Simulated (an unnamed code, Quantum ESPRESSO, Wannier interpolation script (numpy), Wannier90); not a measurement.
# TiOs: spin Hall conductivity from Wannier functions, part 2 of 2

How well does TiOs turn a charge current into a spin current?

Quantum ESPRESSO and Wannier90; PBE, plane waves, spinors with spin–orbit coupling; Wannier interpolation.

So far. Step 2 (The state with spin–orbit coupling): The run, held to time reversal, converged; its Fermi energy lies at 20.56 eV on this program's zero.

### 7. Check of the interpolation

Level of this step: PBE plane-wave DFT on spinors with spin-orbit coupling, PseudoDojo norm-conserving fully relativistic potentials; Wannier interpolation (Wannier90).

Before any sum the model is held against the path.

w.win

```
(the same file with)
geninterp = true
```

Run with:

```console
$ OMP_NUM_THREADS=1 postw90.x w > geninterp.out
```

What it wrote:

```text
[excerpt: banners, tables of k-points and intermediate centres left out]
                                    SYSTEM
                                    ------
                              Lattice Vectors (Ang)
                    a_1     3.080000   0.000000   0.000000
                    a_2     0.000000   3.080000   0.000000
                    a_3     0.000000   0.000000   3.080000
                   Unit Cell Volume:      29.21811  (Ang^3)
                        Reciprocal-Space Vectors (Ang^-1)
                    b_1     2.039995   0.000000   0.000000
                    b_2     0.000000   2.039995   0.000000
                    b_3     0.000000   0.000000   2.039995
 *----------------------------------------------------------------------------*
 |   Site       Fractional Coordinate          Cartesian Coordinate (Ang)     |
 +----------------------------------------------------------------------------+
 | ti   1   0.50000   0.50000   0.50000   |    1.54000   1.54000   1.54000    |
 | os   1   0.00000   0.00000   0.00000   |    0.00000   0.00000   0.00000    |
 *----------------------------------------------------------------------------*
 *-------------------------------- POSTW90 -----------------------------------*
 |  Number of Wannier Functions               :                36             |
 |  Number of electrons per state             :                 1             |
 |  Scissor shift applied to conduction bands :             0.000             |
 |  Number of valence bands                   :       not defined             |
 |  Fermi energy (eV)                         :             0.000             |
 |  Output verbosity (1=low, 5=high)          :                 1             |
 |  Timing Level (1=low, 5=high)              :                 1             |
[... cut ...]
 |  Global interpolation k-points defined     :                 F             |
 *----------------------------------------------------------------------------*
 *----------------------------------------------------------------------------*
 *------------------------Generic Band Interpolation--------------------------*
 |  Compute Properties at given k-points      :                 T             |
 |  Calculate band gradients                  :                 F             |
 |  Write data into a single file             :                 T             |
 *----------------------------------------------------------------------------*
 *---------------------------------- K-MESH ----------------------------------*
 +----------------------------------------------------------------------------+
 |                    Distance to Nearest-Neighbour Shells                    |
 |                    ------------------------------------                    |
 |          Shell             Distance (Ang^-1)          Multiplicity         |
 |          -----             -----------------          ------------         |
 +----------------------------------------------------------------------------+
 | The b-vectors are chosen automatically                                     |
 | The following shells are used:                       1                     |
 +----------------------------------------------------------------------------+
 |                        Shell   # Nearest-Neighbours                        |
 |                        -----   --------------------                        |
 |                          1               6                                 |
 +----------------------------------------------------------------------------+
 | Completeness relation is fully satisfied [Eq. (B1), PRB 56, 12847 (1997)]  |
 +----------------------------------------------------------------------------+
 |                  b_k Vectors (Ang^-1) and Weights (Ang^2)                  |
 |                  ----------------------------------------                  |
 |            No.         b_k(x)      b_k(y)      b_k(z)        w_b           |
 |            ---        --------------------------------     --------        |
 +----------------------------------------------------------------------------+
 |                           b_k Directions (Ang^-1)                          |
 |                           -----------------------                          |
 |            No.           x           y           z                         |
 |            ---        --------------------------------                     |
 +----------------------------------------------------------------------------+
 Reading restart information from file w.chk :
 written on   at 19:33:54 ... done
 *---------------------------------------------------------------------------*
 |                      Generic Band Interpolation routines                  |
 *---------------------------------------------------------------------------*
 |                                All done.                                  |
 *---------------------------------------------------------------------------*
 *===========================================================================*
 *===========================================================================*
 All done: postw90 exiting
```

Wannier model against the run's bands. Electronic bands along the path, in eV, zero at the Fermi level; # counts the bands kept:

```tsv
point	#9	#10	#11	#12	#13	#14	#15	#16
Γ	-1.56	-1.56	-1.08	-1.08	1.81	1.81	1.81	1.81
halfway	-1.51	-1.51	-0.82	-0.82	0.62	0.62	1.60	1.60
X	-1.52	-1.52	-0.96	-0.96	-0.07	-0.07	0.48	0.48
halfway	-2.19	-2.19	-1.03	-1.03	0.78	0.78	1.05	1.05
M	0.38	0.38	1.09	1.09	1.12	1.12	1.32	1.32
halfway	-2.21	-2.21	-1.16	-1.16	0.76	0.76	1.34	1.34
Γ	-1.56	-1.56	-1.08	-1.08	1.81	1.81	1.81	1.81
halfway	-2.65	-2.65	-2.65	-2.65	1.72	1.72	1.75	1.75
R	-1.39	-1.39	-1.39	-1.39	1.30	1.30	1.30	1.30
halfway	-2.70	-2.70	-1.10	-1.10	1.27	1.27	1.42	1.42
X	-1.52	-1.52	-0.96	-0.96	-0.07	-0.07	0.48	0.48
```

The same for DFT:

```tsv
point	#9	#10	#11	#12	#13	#14	#15	#16
Γ	-1.56	-1.56	-1.08	-1.08	1.81	1.81	1.81	1.81
X	-1.52	-1.52	-0.96	-0.96	-0.07	-0.07	0.48	0.48
M	0.29	0.29	1.07	1.07	1.12	1.12	1.22	1.22
Γ	-1.56	-1.56	-1.08	-1.08	1.81	1.81	1.81	1.81
R	-1.39	-1.39	-1.39	-1.39	1.32	1.32	1.32	1.32
X	-1.52	-1.52	-0.96	-0.96	-0.07	-0.07	0.48	0.48
```

Read from the output:

| Property | Result |
| --- | --- |
| miss along the path near the Fermi energy, r.m.s. | 0.0226 eV |
| miss along the path near the Fermi energy, largest | 0.0985 eV |

### 8. Berry-phase sums

The spin Berry curvature peaks sharply where spin–orbit coupling splits states near the Fermi energy, so the sum is repeated on finer meshes, and a temperature smooths the occupation step.

A script takes Wannier90's subspace and gauge as they are, with no iterations of its own, and reads the exact spin matrices. Pairs of states closer than 0.02 eV are damped in the spin and orbital sums (the key broadening serves the optics alone). Meshes are rounded to multiples of the Wannier mesh, and the results are averaged over the point group, which imposes its zeros and equalities. The key l_leaves_out drops the listed p shells from the orbital operator. 

berry.in

```
seed = w
model = wannier90
reduce_mesh = true
fermi_energy = 20.55909
temperature = 300
threads = 2
electrons = 12
meshes = 25 25 25  55 55 55  80 80 80
outer_window = 11.77 65.19
frozen_window = 11.77 23.56
l_leaves_out = 2 5  # p shells of the metals
broadening = 0.05
```

Run with:

```console
$ python berry.py berry.in
```

What it wrote:

```text
Wannier interpolation of Berry-phase quantities

 bands 74, functions 36, k-points 125 (5 5 5), neighbours 6
 states in the outer window: 68 to 72; frozen: 16 to 22
 subspace: Omega_I = 28.7715 A^2 [...]; least singular value of the projections 9.29e-02; [...]; share on the trial orbitals 0.9874
 total spread 49.4899 A^2
   n      centre (A)                     spread (A^2)
   1    1.5400    1.5400    1.5400     2.0589
   2    1.5400    1.5400    1.5400     2.0589
   3    1.5400    1.5400    1.5400     2.0164
   4    1.5400    1.5400    1.5400     2.0164
   5    1.5400    1.5400    1.5400     2.0164
   6    1.5400    1.5400    1.5400     2.0164
[...]
sums are averaged over 96 operations of the point group (48 with time reversal)
 Fermi level of the model for 12 electrons at 300 K: 20.5308 eV (-28 meV from the typed one)
 model ready after 7 s

 anomalous Hall conductivity at the Fermi level (S/cm)
   mesh            T = 0: yz          zx          xy    |  T: yz          zx          xy       seconds   points summed
   25   25   25          0.0         0.0         0.0  |         0.0         0.0         0.0      19.3     15625
   55   55   55          0.0         0.0         0.0  |         0.0         0.0         0.0       8.8      7000
   80   80   80          0.0         0.0         0.0  |         0.0         0.0         0.0      25.6     20625
 mesh 25 25 25: spin Hall z:xy x:yz y:zx     -34.0     -34.0     -34.0; orbital    3370.5    3370.5    3370.5; Nernst   0.000   0.000   0.000
 mesh 55 55 55: spin Hall z:xy x:yz y:zx     -34.4     -34.4     -34.4; orbital    3371.4    3371.4    3371.4; Nernst   0.000   0.000   0.000
 mesh 80 80 80: spin Hall z:xy x:yz y:zx     -34.7     -34.7     -34.7; orbital    3371.3    3371.3    3371.3; Nernst   0.000   0.000   0.000
 largest part removed by the averaging on the shifted mesh 25 25 25 (noise of model and mesh): ahc 0, shc 1, ohc 8

 at the Fermi level, T = 300 K: states below 12.000, density of states 0.384 /eV a cell
[...]
plasma energies xx yy zz (eV):    4.305    4.305    4.305
[...]
spin Hall conductivity ((hbar/e) S/cm); rows current, columns field
   x         0.0        0.0        0.0
             0.0        0.0      -34.7
             0.0       34.7        0.0
   y         0.0        0.0       34.7
             0.0        0.0        0.0
           -34.7        0.0        0.0
   z         0.0      -34.7        0.0
            34.7        0.0        0.0
             0.0        0.0        0.0
 orbital (atom-centred) Hall conductivity ((hbar/e) S/cm); rows current, columns field
   x         0.0        0.0        0.0
             0.0        0.0     3371.3
             0.0    -3371.3        0.0
   y         0.0        0.0    -3371.3
             0.0        0.0        0.0
          3371.3        0.0        0.0
   z         0.0     3371.3        0.0
         -3371.3        0.0        0.0
             0.0        0.0        0.0
[...]
done after 61 s
```

The job ended after 62 s (2 threads; peak memory 0.59 GiB).

Counting electrons on the dense mesh moves the Fermi energy by -28 meV from the typed one; the mesh and smearing of the self-consistent run and the miss of the model all enter. All sums of the script use the moved value.

The model follows the run's bands within 1.5 eV of the Fermi energy to 23 meV r.m.s. and 98 meV at worst, inside the 50 and 400 meV that were set as limits.

On the meshes from coarse to fine the spin Hall component z:xy at 300 K reads -34, -34 and -35 (hbar/e) S/cm. The last step changes it by under 1 %, so at the Fermi energy the sum has settled for this model.

T = 300 K, mesh [80, 80, 80]. Spin Hall conductivity, z:xy = x:yz = y:zx against shift of the Fermi energy, zero at the neutral filling:

```tsv
shift of the Fermi energy (eV)	spin Hall conductivity, z:xy = x:yz = y:zx ((hbar/e) S/cm)
-1.50	749
-1.35	265
-1.20	74.7
-1.05	-9.2
-0.95	-12.4
-0.80	3.3
-0.65	42.4
-0.50	95.7
-0.35	61.3
-0.20	-4.3
-0.05	-29.5
0.00	-34.7
0.05	-38.9
0.20	-44.8
0.35	-36.2
0.50	1
0.65	-1.3
0.80	119
0.95	254
1.05	293
1.20	364
1.35	207
1.50	192
```

The orbital current is built from atom-centred L of d and f shells and p of p-block atoms; its size, and at times its sign, hang on that choice and on the model.

T = 300 K, mesh [80, 80, 80]. Orbital Hall conductivity, z:xy = x:yz = y:zx against shift of the Fermi energy, zero at the neutral filling:

shift of the Fermi energy (eV), orbital Hall conductivity, z:xy = x:yz = y:zx ((hbar/e) S/cm) and a bar from the least value:
```
    -1.50       2598 
    -1.40       2635 #
    -1.30       2692 ##
    -1.20       2782 ####
    -1.10       2883 #######
    -1.00       2973 #########
    -0.90       3033 ##########
    -0.80       3071 ###########
    -0.65       3130 #############
    -0.55       3195 ##############
    -0.45       3214 ###############
    -0.35       3227 ###############
    -0.25       3262 ################
    -0.15       3302 #################
    -0.05       3346 ##################
     0.00       3371 ##################
     0.05       3396 ###################
     0.15       3445 ####################
     0.25       3491 #####################
     0.35       3534 ######################
     0.45       3571 #######################
     0.55       3612 ########################
     0.65       3700 ##########################
     0.80       3862 ##############################
     0.90       3865 ##############################
     1.00       3826 #############################
     1.10       3819 #############################
     1.20       3720 ###########################
     1.30       3809 #############################
     1.40       3776 ############################
     1.50       3818 #############################
```

Lorentzian half width 0.05 eV; sound only where both levels lie in the frozen window. The interband conductivity, Re xx = Re yy = Re zz by photon energy:

```tsv
photon energy (eV)	interband conductivity, Re xx = Re yy = Re zz (S/cm)
0.000	259
0.200	277
0.400	363
0.600	1008
0.800	2568
1.000	2252
1.200	2424
1.400	3926
1.600	5863
1.800	9323
2.000	14163
2.200	12930
2.400	12711
2.600	12679
2.800	12567
3.000	13197
3.200	12725
3.400	11965
3.600	11901
3.800	12311
4.000	13852
4.200	14260
4.400	12315
4.600	10205
4.800	9683
5.000	9489
5.200	9914
5.400	9726
5.600	7473
5.800	6923
6.000	6347
```

### 9. Spin Hall conductivity by postw90

postw90 gives one component by its own formula, as a check of size and sign.

w.win

```
(the same file with)
berry = true
berry_task = shc
shc_method = qiao
berry_kmesh = 15 15 15
shc_alpha = 1
shc_beta = 2
shc_gamma = 3
kubo_adpt_smr = false
kubo_smr_fixed_en_width = 0.05
fermi_energy_min = 19.5591
fermi_energy_max = 21.5591
fermi_energy_step = 0.1
```

Run with:

```console
$ OMP_NUM_THREADS=1 mpirun -n 2 postw90.x w > shc.out
```

What it wrote:

```text
[excerpt: banners, tables of k-points and intermediate centres left out]
                                    SYSTEM
                                    ------
                              Lattice Vectors (Ang)
                    a_1     3.080000   0.000000   0.000000
                    a_2     0.000000   3.080000   0.000000
                    a_3     0.000000   0.000000   3.080000
                   Unit Cell Volume:      29.21811  (Ang^3)
                        Reciprocal-Space Vectors (Ang^-1)
                    b_1     2.039995   0.000000   0.000000
                    b_2     0.000000   2.039995   0.000000
                    b_3     0.000000   0.000000   2.039995
 *----------------------------------------------------------------------------*
 |   Site       Fractional Coordinate          Cartesian Coordinate (Ang)     |
 +----------------------------------------------------------------------------+
 | ti   1   0.50000   0.50000   0.50000   |    1.54000   1.54000   1.54000    |
 | os   1   0.00000   0.00000   0.00000   |    0.00000   0.00000   0.00000    |
 *----------------------------------------------------------------------------*
 *-------------------------------- POSTW90 -----------------------------------*
 |  Number of Wannier Functions               :                36             |
 |  Number of electrons per state             :                 1             |
 |  Scissor shift applied to conduction bands :             0.000             |
 |  Number of valence bands                   :       not defined             |
 |  Fermi energy     :      21 steps from   19.559 to   21.559 eV             |
 |  Output verbosity (1=low, 5=high)          :                 1             |
 |  Timing Level (1=low, 5=high)              :                 1             |
[... cut ...]
 +----------------------------------------------------------------------------+
 | Completeness relation is fully satisfied [Eq. (B1), PRB 56, 12847 (1997)]  |
 +----------------------------------------------------------------------------+
 |                  b_k Vectors (Ang^-1) and Weights (Ang^2)                  |
 |                  ----------------------------------------                  |
 |            No.         b_k(x)      b_k(y)      b_k(z)        w_b           |
 |            ---        --------------------------------     --------        |
 +----------------------------------------------------------------------------+
 |                           b_k Directions (Ang^-1)                          |
 |                           -----------------------                          |
 |            No.           x           y           z                         |
 |            ---        --------------------------------                     |
 +----------------------------------------------------------------------------+
 Reading restart information from file w.chk :
 written on   at 19:33:54 ... done
 Reading overlaps from w.mmn in get_AA_R
 Reading spin matrices from w.spn in get_SS_R : Created
 Reading spin matrices from w.spn in get_SHC_R : Created
 Reading overlaps from w.mmn in get_SHC_R
 Properties calculated in module  b e r r y
   * Spin Hall Conductivity
     Qiao's SHC (Phys.Rev.B 98.214402)
     Fermi energy scan
 Calculation started
   k-points       wall      diff
 Interpolation grid: 15 15 15
 Using fixed smearing
       fixed smearing width    0.050 eV
 Output data files related to Spin Hall conductivity:
   * w-shc-fermiscan.dat
 All done: postw90 exiting
```

Hardware: 2 MPI ranks.

T = 0 K, mesh [15, 15, 15]. The spin Hall conductivity, z:xy by shift of the Fermi energy, zero at the Fermi energy typed for the model:

```tsv
shift of the Fermi energy (eV)	spin Hall conductivity, z:xy ((hbar/e) S/cm)
-1.000	-25.1
-0.900	-15.6
-0.800	-30.5
-0.700	13.8
-0.600	105
-0.500	194
-0.400	50
-0.300	-29.7
-0.200	-29.9
-0.100	-13.6
0.000	-45.8
0.100	-75.7
0.200	-74.5
0.300	-42.3
0.400	-42.3
0.500	-17.2
0.600	127
0.700	156
0.800	138
0.900	113
1.000	101
```

The scan is centred on the Fermi energy typed for the model. At zero temperature and on this coarse mesh it is a rough check: at zero shift it gives -45.8, and the dense sum at 300 K gave -34.7 for this component, at a Fermi energy moved by -28 meV. The two also damp close pairs of states differently (0.05 and 0.02 eV), which matters where spin–orbit splittings are that small.

### 10. Size in conductance quanta

The volume an atom is 14.61 Å³, and its cube root, d = 2.44 Å, serves as a length scale. One conductance quantum over that length gives (e²/h)/d = 3.874×10⁻⁵ S / 2.44×10⁻⁸ cm = 1588 S/cm. The computed -35 (ħ/e) × S/cm is -0.02 of that. For a sample with a resistivity of 50 μΩ cm (σ = 2×10⁴ S/cm, a value assumed for the example) the spin Hall angle, θ = (2e/ħ) σ_s/σ, would be 2 × -35/20000 = -0.35 %; authors who leave out the factor 2 quote half of that.

### 11. Outcome

```yaml
spin_hall_conductivity_z_xy_spin_current_field_at_300_k: -35 (hbar/e) S/cm
orbital_hall_conductivity_z_xy_at_300_k_atom_centred_l_of_d_and_f_shells_and_p_of_p_block_atoms: 3371 (hbar/e) S/cm
wannier_functions: 36, miss along the path 23 meV r.m.s. near the Fermi energy
```

The spin Hall conductivity z:xy is -35 (hbar/e) S/cm, a small value. Only the intrinsic part is computed; wherever there are carriers, scattering adds side-jump and skew parts of either sign.

[Logs and program files are shortened in this print: banners, set-up blocks, solver, clock and traceback lines can be left out without a mark of their own.]

[Logs are printed without paths, hosts, clocks, repeated set-up lines and the standing remarks that a program may print on its own settings, such as how far it seeks lower states.]

[Hosts, paths, dates, database ids (printed as entryN), source tags and the programs' standing remarks are cut or masked in the printed files.]

[Where a cell is said to come from a database of computed structures, the database is the Materials Project.]

[Lattice constants of own cells that a recipe calls measured were typed without a cited source.]

[This study's Quantum ESPRESSO runs used version 7.5.]
